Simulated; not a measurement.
# Al_i (8-fold void) (+1) in a 80-atom cell of Al2O3 (R-3c), part 2 of 2

Wanted: the geometry of Al_i (8-fold void) at charge +1 in Al2O3 (R-3c), and the states that it brings. We take a cell of 80 host atoms with 1 Al put in.

Plane-wave PAW DFT, PBEsol; relaxation and single points of a defect supercell at fixed charge in a uniform background.

So far: Set-up; Relaxation, PBEsol.

## 3. Single point on the relaxed structure

Level of this step: plane-wave PAW DFT, PBEsol; single point of a charged defect supercell on the structure relaxed with PBEsol; PAW set soft_1.

The relaxed structure is kept and the sampling changed to a 2×2×2 shifted mesh. This run also reports how far each state near the gap is spread.

The sampling is now a 2×2×2 shifted mesh.

File qp1.point/input.yaml:

```yaml
crystal:
  checkpoint: "../qp1.relax.run"
  host: checkpoint
total_charge: 1
basis:
  ecutwfc: 420
  xc_grid: 2
hamiltonian:
  xc: pbesol
  pseudopotentials: { kind: paw, paw: { folder: soft_1 }, xc_functional: pbe }
kpoints:
  mp_grid: { grid: [2, 2, 2], shift: [0.5, 0.5, 0.5] }
scf:
  occupations: { method: fermi_dirac, width: 0.01 }
  max_iter: 100
output:
  forces: true
  eigenvalues: true
  charged_corrections:
    epsilon: [3.29, 3.29, 3.26]
    static_epsilon: [9.66, 9.66, 11.75]
    defect_position: [0.494839, 0.495925, 0.009237]
  eigenstates: { localisation: true }
  populations: true
  band_densities: [{ bands: [v1, v1] }, { bands: [c1, c1] }]
  write_density: true
  write_potential: true
  volumetric_format: npy
checkpoint:
  read: "../qp1.relax.run"
  write: "../qp1.point.run"
  compress: false
  write_wavefunctions: false
  write_every: 100000
```

Run with:

```
$ dft run input.yaml --threads 4 --pin off --max-ram 7536MiB --backend cpu --events-out ev --progress --plain --runs-dir out
```

Numbers of over 12 decimals in the logs are rounded to 6 here.

The program printed:

```text
[...]
crystal.checkpoint: the structure is that of <dir>, a `relax` run, at its step 7: its result, under pbesol at a charge of 1 e; 81 atoms read, 0 with a starting moment; crystal.structure_sha256 for this input is
[...]
Crystal: 81 atoms, lattice volume = 684.717 Å³
Basis set: ecut = 420 eV, 13355 PW (Γ), exchange–correlation on 144×144×144 points (8 copies of the dense FFT grid, shifted against one another)
Bands: 274, of which v1, the nominal top of the filled ones, is band 193 counted from 1 (192 counted from 0)
Symmetry: 1 space group operations
[...]
k-points: 4 of 8 (time reversal used)
[...]
iter 1 solved again at ethr=5.14e-6 eV; its pass at ethr=3.10e-3 eV (dr2=1.98e-2 eV) is discarded
[...]
SCF iter   7: F=-44357.379706 eV  HF=-44357.379706 eV  |F-HF|=4.51e-10  |Δ(HF+E_count)|=   3.72e-8  Δρ=1.31e-6  dr2=9.85e-9  ethr=2.59e-11  ⟨swp⟩=8.0  Hψ=5354  notcnv=0
SCF 1 converged in 7 iterations: F = -44357.379706 eV  dr2 = 9.85e-9
[...]
SCF converged after 7 iterations
Free energy (F): -44357.379706 eV
[...]
Internal energy: -44357.379706 eV  (E = F + TS)
E sigma→0 (E₀):  -44357.379706 eV
Fermi energy:    15.012560 eV
[...]
--- Forces (eV/Å), atoms counted from 1 ---
  atom   1  Al     0.00262327     0.10091801     0.00939255
  atom   2  Al    -0.00060473     0.06361586    -0.01198197
  [... 7 atoms left out ...]
  atom  10  O     -0.08937607    -0.10628740    -0.02071403
  [... 1 atom left out ...]
  atom  12  Al     0.00145846    -0.00038590     0.00711180
  [... 15 atoms left out ...]
  atom  28  O     -0.13538890     0.02423801     0.02237262
  [... 7 atoms left out ...]
  atom  36  O     -0.04771922     0.12880708    -0.02184031
  [... 10 atoms left out ...]
  atom  47  O      0.04860066    -0.12944647     0.02160637
  [... 11 atoms left out ...]
  atom  59  O      0.13501614    -0.02394067    -0.02254465
  [... 3 atoms left out ...]
  atom  63  Al    -0.00059232     0.00057292    -0.00680010
  [... 11 atoms left out ...]
  atom  75  O      0.08891495     0.10676334     0.02183020
  [... 5 atoms left out ...]
  atom  81  Al    -0.00090030     0.00032991     0.00052370
  max |Σ_I F_I| component: 2.10e-7 eV/Å
[...]
F Makov-Payne    = n/a  (the rows are of the electrons' constant alone; dft place-levels tells what screens the charge)
[...]
--- Band table (eV) ---
[...]
[... further k-points left out ...]
--- Löwdin populations: 81 sites ---
  site symbol       q [e]
     0     Al      1.7600
     1     Al      1.7509
  [... 7 atoms left out ...]
     9      O      6.7446
  [... 1 atom left out ...]
    11     Al      1.7850
  [... 15 atoms left out ...]
    27      O      6.7446
  [... 7 atoms left out ...]
    35      O      6.7446
  [... 10 atoms left out ...]
    46      O      6.7446
  [... 11 atoms left out ...]
    58      O      6.7446
  [... 3 atoms left out ...]
    62     Al      1.7850
  [... 11 atoms left out ...]
    74      O      6.7446
  [... 5 atoms left out ...]
    80     Al      1.8028
  spilling = 0.007924 (of n_electrons = 386.000000)
--- Band densities, each state counted as filled ---
  window                                       electrons  max residual (eV)  cut levels
  bands: [v1, v1]                               2.000000             3.3e-9           0
  bands: [c1, c1]                               2.000000             4.3e-4           0
```

The job ended after 71 s (4 threads of Arm Neoverse V1, shared host; peak memory 3.5 GiB; 4.7 min of CPU time).

Under PBEsol at a 2×2×2 shifted mesh the largest force component on this structure is 0.14 eV/Å, so it isn't at rest in these settings.

States next to the filling edge at the first k-point, on the run's own zero (eigenstates.tsv). The participation number counts the atoms that a state is spread over, of 81; bands count from 0.

| spin | band | energy (eV) | occupation | participation | largest share on | share |
| --- | --- | --- | --- | --- | --- | --- |
| both | 187 | 7.452 | 2.00 | 33.9 | O5 | 0.07 |
| both | 188 | 7.510 | 2.00 | 25.7 | O38 | 0.09 |
| both | 189 | 7.510 | 2.00 | 25.7 | O30 | 0.11 |
| both | 190 | 7.646 | 2.00 | 40.4 | O55 | 0.05 |
| both | 191 | 7.646 | 2.00 | 40.4 | O49 | 0.05 |
| both | 192 | 13.873 | 2.00 | 78.1 | O10 | 0.02 |
| both | 193 | 15.334 | 0.00 | 77.1 | O10 | 0.02 |
| both | 194 | 16.082 | 0.00 | 50.6 | Al12 | 0.04 |
| both | 195 | 16.497 | 0.00 | 63.8 | Al12 | 0.03 |
| both | 196 | 16.556 | 0.00 | 50.5 | O47 | 0.05 |
| both | 197 | 16.556 | 0.00 | 50.5 | O59 | 0.04 |

Under PBEsol at the first k-point of a 2×2×2 shifted mesh, the highest filled state is spread over 78 of 81 atoms, and the lowest empty one, 1.46 eV above it, is spread over 77 of 81 atoms.

Valence electrons by atom (Löwdin), nearest atoms first, with the excess over far atoms of the same element, which can also hold differences between inequivalent host sites (the log counts sites from 0):

```
atom  distance from the centre (Å)  electrons  excess
Al81                          0.08      1.803   0.050
 O47                          1.82      6.745  -0.030
 O10                          1.82      6.745  -0.030
 O28                          1.87      6.745  -0.030
 O59                          1.88      6.745  -0.030
 O75                          1.93      6.745  -0.030
 O36                          1.93      6.745  -0.030
Al63                          2.32      1.785   0.032
```

Smooth density of the highest filled band in the ac plane at fractional y = 0.496, through the centre, with atoms of O and Al within 0.45 Å of it.

Values in units of 1e-2 Å⁻³, 13 rows by 16 columns, each cell a mean:
```
0.2 0.1 0.2 0.7 0.3 0.7 1.1 1.1 0.5 0.3 0.5 1.3 0.3 0.5 0.3 0.3
0.2 0.2 0.1 1.7 1.4 0.2 0.7 0.7 0.4 0.4 0.3 2.2 0.7 0.4 0.4 0.2
0.1 0.1 0.2 0.1 0.2 0.1 0.4 0.5 0.2 0.2 0.4 0.3 0.2 0.3 0.4 0.2
0.1 0.2 0.1 0.1 0.2 0.2 0.2 0.2 0.4 0.4 0.1 0.2 0.3 0.4 0.3 0.1
0.1 0.2 0.1 0.6 1.1 0.1 0.1 0.1 0.2 0.4 0.3 1.1 2.4 0.3 0.2 0.1
0.3 0.3 0.3 0.2 0.8 0.3 0.1 0.2 0.3 0.3 0.3 0.2 0.7 0.3 0.1 0.3
0.4 0.3 0.2 0.2 0.2 0.2 0.3 0.3 0.3 0.2 0.1 0.1 0.2 0.2 0.3 0.4
0.3 0.2 0.1 1.3 0.6 0.3 0.3 0.3 0.2 0.2 0.1 1.0 0.5 0.2 0.3 0.3
0.1 0.2 0.2 0.7 1.5 0.2 0.4 0.4 0.1 0.1 0.2 0.3 0.6 0.1 0.2 0.2
0.2 0.3 0.4 0.4 0.3 0.2 0.2 0.4 0.4 0.2 0.2 0.2 0.1 0.1 0.1 0.1
0.1 0.4 0.4 0.2 0.4 0.3 0.3 0.1 0.3 0.5 0.2 0.4 0.5 0.1 0.2 0.1
0.2 0.3 0.5 0.3 3.0 1.7 0.3 0.4 0.6 0.9 0.6 0.5 2.6 0.6 0.1 0.2
0.3 0.3 0.3 0.4 0.4 0.6 0.3 0.4 0.6 1.0 0.6 0.4 0.3 0.2 0.1 0.2
```
Columns run along a (10.3 Å), rows up along c (10.3 Å). Atoms in or near the plane, at fractional coordinates: O at (0.30, 0.12), O at (0.27, 0.62), O at (0.22, 0.37), O at (0.21, 0.88), O at (0.79, 0.12), O at (0.78, 0.63), O at (0.73, 0.38), O at (0.70, 0.88), Al at (0.50, 0.00).

Smooth density of the lowest empty band in the ac plane at fractional y = 0.496, through the centre, with atoms of O and Al within 0.45 Å of it.

Ten steps, logarithmic in the rise over the least value, from '_' (0.03 × 1e-2 Å⁻³) to '@' (3.75 × 1e-2 Å⁻³), each cell a mean:
```
----::..__::::::--++**######++--====::====----====--======
----::__--**##++::==++######**++==--::##@@##==--====--====
----::__::##%%##==..==++******++====::++@@@@##::==++==----
::::::::__==****==__::====++==----====::++##**--==++++----
::::::::::..::--::__..--====--::::--====--------==++++==--
--::::::::::........::::----------------======++++++====--
::----::..____....::::::....::--====--....::--==++++==----
::------....==++--....::......::======..==##**----====----
--------::::**%%##==__........::----==--==%%@@%%----======
++++====--..++####++....::::::------====--**%%@@**..--==++
++****++==--::--++--__..::----==========--::==++==..--++++
++++++++==----::....::----------====----::::::::::--++++++
++++==--..::::::------======--------::__......--==++++****
++++==::::**##**----==--====----::::..::++**++..--==++++**
++====--..##@@@@**::====------::::::..::**####==..----====
--======----##%%##::--====--::....::....--****==__::------
----==++++==------..::======--::..::::::....::..__..------
----==++++++++==--::::----------::::::::::........::::::::
::====++++====--======--::::::------::..__......::::::::::
::--==++==::==++==::--==--::::--====--__::==++==....::::..
::::--==++::++%%@@**::--======++++++==::--**%%##==__..::::
------======--%%@@@@++::====++**##****==::++%%%%**::..::--
--==========----**##++::----++**####**++==::==++==....::--
--------::------::::--++++==--==****++==------::....::----
```
Columns run along a (10.3 Å), rows up along c (10.3 Å). Atoms in or near the plane, at fractional coordinates: O at (0.30, 0.12), O at (0.27, 0.62), O at (0.22, 0.37), O at (0.21, 0.88), O at (0.79, 0.12), O at (0.78, 0.63), O at (0.73, 0.38), O at (0.70, 0.88), Al at (0.50, 0.00).

Valence density in the ac plane at fractional y = 0.496, through the centre, with atoms of O and Al within 0.45 Å of it. It is the smooth field of the valence electrons, not physical close to the nuclei.

Values in e/Å³, 13 rows by 16 columns, each cell a mean:
```
0.1 0.2 1.1 1.9 0.5 0.2 0.3 0.2 0.1 0.3 1.3 2.1 0.6 0.2 0.2 0.1
0.2 0.1 0.8 4.6 2.9 0.4 0.2 0.4 0.4 0.2 0.7 3.4 2.2 0.3 0.2 0.3
0.3 0.2 0.1 0.6 1.0 0.4 0.2 0.3 0.3 0.2 0.1 0.4 0.6 0.3 0.2 0.3
0.3 0.2 0.3 0.6 0.4 0.1 0.2 0.3 0.3 0.2 0.3 0.7 0.4 0.1 0.2 0.3
0.4 0.2 0.4 2.6 4.1 0.7 0.1 0.3 0.4 0.2 0.4 2.5 4.5 0.9 0.1 0.3
0.1 0.2 0.2 0.8 3.2 1.7 0.2 0.1 0.2 0.2 0.2 0.6 2.8 1.7 0.2 0.1
0.0 0.1 0.5 0.5 0.3 0.4 0.2 0.1 0.0 0.1 0.5 0.6 0.3 0.4 0.2 0.1
0.1 0.1 0.8 3.9 2.1 0.3 0.1 0.2 0.1 0.1 0.7 3.9 2.4 0.4 0.1 0.2
0.4 0.2 0.2 1.8 2.9 0.7 0.2 0.3 0.4 0.2 0.2 1.4 2.7 0.7 0.2 0.3
0.3 0.2 0.1 0.2 0.4 0.3 0.2 0.2 0.3 0.2 0.1 0.2 0.3 0.2 0.2 0.2
0.4 0.2 0.2 0.9 1.2 0.3 0.2 0.4 0.5 0.2 0.3 1.4 1.9 0.4 0.1 0.3
0.3 0.2 0.2 1.1 4.6 2.3 0.3 0.3 0.5 0.3 0.2 1.2 5.2 2.6 0.2 0.1
0.1 0.2 0.3 0.3 0.9 1.4 0.5 0.1 0.1 0.3 0.3 0.3 0.7 1.1 0.3 0.1
```
Columns run along a (10.3 Å), rows up along c (10.3 Å). Atoms in or near the plane, at fractional coordinates: O at (0.30, 0.12), O at (0.27, 0.62), O at (0.22, 0.37), O at (0.21, 0.88), O at (0.79, 0.12), O at (0.78, 0.63), O at (0.73, 0.38), O at (0.70, 0.88), Al at (0.50, 0.00).

From the caveats of place-levels on the PBEsol run of this state at a 2×2×2 shifted mesh, each cut to its opening words:

- charge +1: it parts from the run at its places by a charge that spreads by about 3.7 Å along one vector (1.4 Å or more is wide), by its potential at epsilon [3.29, 3.29, [...]
- charge +1: a band-filling correction moves a carrier to the host's band edge, which changes its energy by -0.146 eV
- charge +1: its displacements don't fall off away from the defect: farther atoms stand 0.029 Å off the host's places

## 4. What came out

```json
{
 "charge": "+1",
 "total moment": "none, the run has no spin polarisation",
 "energy gained in the first finished relaxation of this state as set up": "7.54 eV, from the start as set up",
 "largest displacement from the places given at the start": "0.40 Å",
 "neighbours of Al81": "O 1.87, O 1.87, O 1.87, O 1.87, O 1.87, O 1.87 Å",
 "highest filled state at the first k-point": "spread over 78 of 81 atoms",
 "lowest empty state at the first k-point": "1.46 eV above it, spread over 77 of 81 atoms"
}
```

In words: At charge +1 the cell relaxes by 7.54 eV from its start (a figure that depends in part on that start) in its first finished relaxation; after the last one (PBEsol) atoms stand up to 0.40 Å from the places given at the start; at the first k-point the highest filled state is spread over 78 of 81 atoms and the lowest empty one lies 1.46 eV above it. place-levels (PBEsol) holds charge +1 at 0 μB, and puts (+2/+1) at 6.05 eV (with band filling) (no change of the lowest state) and (+1/0) at 5.49 eV (with band filling) (no change of the lowest state) above the valence top, with a gap of 6.04 eV. The energy fell by 7.539 eV from the randomly displaced start; against the sites as typed, Al12 ends farthest off, by 0.40 Å, once the mean shift is taken out. Against a neutral run at the same places, place-levels reads the difference in charge as wide (3.75 Å where it is widest against the cell, wide from 1.36 Å); the carrier so read can be that of either run. Under PBEsol at a 2×2×2 shifted mesh, the place-levels run that reads this state adds a band-filling term of -0.15 eV, which it does where it finds carriers beyond a band edge of the host. Limits: PBEsol makes the gap too small and tends to spread out bound carriers; force components of up to 0.14 eV/Å remain in a run at the final settings.

[Logs are printed without paths, hosts, clocks, repeated set-up lines and the standing remarks that a program may print on its own settings, such as how far it seeks lower states.]

[Hosts, paths, dates, database ids (printed as entryN), source tags and the programs' standing remarks are cut or masked in the printed files.]

[A defect's name tells the site on which it was built; relaxed atoms can leave that site.]

[For some hosts the program warned that the k-mesh of the response run may be too coarse for force constants and the static dielectric constant; such warnings are not shown here.]
